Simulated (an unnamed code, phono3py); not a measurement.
Entries from a set of simulations; values are calculated unless marked as measured.

**KCl (Sylvite, Fm-3m): lattice thermal conductivity**

It takes space group Fm-3m (No. 225, cubic). The conventional cell has a = 6.077 Å, b = 6.077 Å, c = 6.077 Å, α = 90.00°, β = 90.00°, γ = 90.00°. K has 6 Cl at 3.04 Å nearest. Cl has 6 K at 3.04 Å nearest. Farther neighbours and most contacts between anions are not listed.

```xyz
2
Lattice="0.0000 3.0385 3.0385 3.0385 0.0000 3.0385 3.0385 3.0385 0.0000" Properties=species:S:1:pos:R:3 pbc="T T T"
K     0.0000    0.0000    0.0000
Cl    3.0385    3.0385    3.0385
```

```
method                                     : DFT LDA, scalar-relativistic, plane waves, PAW
program                                    : unnamed code
settings of one run                        : cutoff 420 eV, 6×6×6 k-mesh, fixed occupations, third order supercell 3×3×3, pair cutoff 4.447 Å, distances inside cutoff 2, atoms in the supercell 54, q-mesh of the transport sums 17×17×17, isotopes natural, dipole term asked on, 6×6×6 q-mesh
cost                                       : 5 runs, 35 min in all on 4 threads of Arm Neoverse V1, shared host (the runs of this entry)
notes                                      : The program’s warnings: rigid motions undeclared. A measured thermal conductivity near room temperature is 7.1 W/m/K (arXiv:1611.05714); the calculated 14.1 W/m/K differs by +98 %. The relaxed cell is 10 % smaller in volume than the database cell, which stiffens most phonons and usually raises κ; no run here tested that. Four-phonon, defect and boundary scattering, which are left out, would lower the calculated value; thermal expansion is left out too. The conductivities include the coherence part between close branches; the shares for grains, isotopes, branches and paths are of the relaxation-time populations alone. Cubic couplings among atoms farther apart than the pair cutoff are dropped, and neither the cutoff nor the q-mesh was shown to be converged here.
highest frequency                          : 221.7 cm⁻¹
Debye temperature from the second moment   : 247 K
κ at 300 K (relaxation time)               : 10.42 W/m/K
κ at 300 K (full solution)                 : 14.06 W/m/K
mean free path at half of κ                : 17 nm
share of κ above the three lowest branches : 0.124
```

The lattice of KCl (Sylvite) conducts 14.1 W/(m K) at 300 K by LDA (mean over directions, full solution). The full solution lies +35 % from the relaxation-time value at 300 K, a sign that momentum-conserving scattering matters.

[Logs are printed without paths, hosts, clocks, repeated set-up lines and the standing remarks that a program may print on its own settings, such as how far it seeks lower states.]

[Hosts, paths, dates, database ids (printed as entryN), source tags and the programs' standing remarks are cut or masked in the printed files.]

[A step with changed settings may run another functional than the one named; its input shows which.]
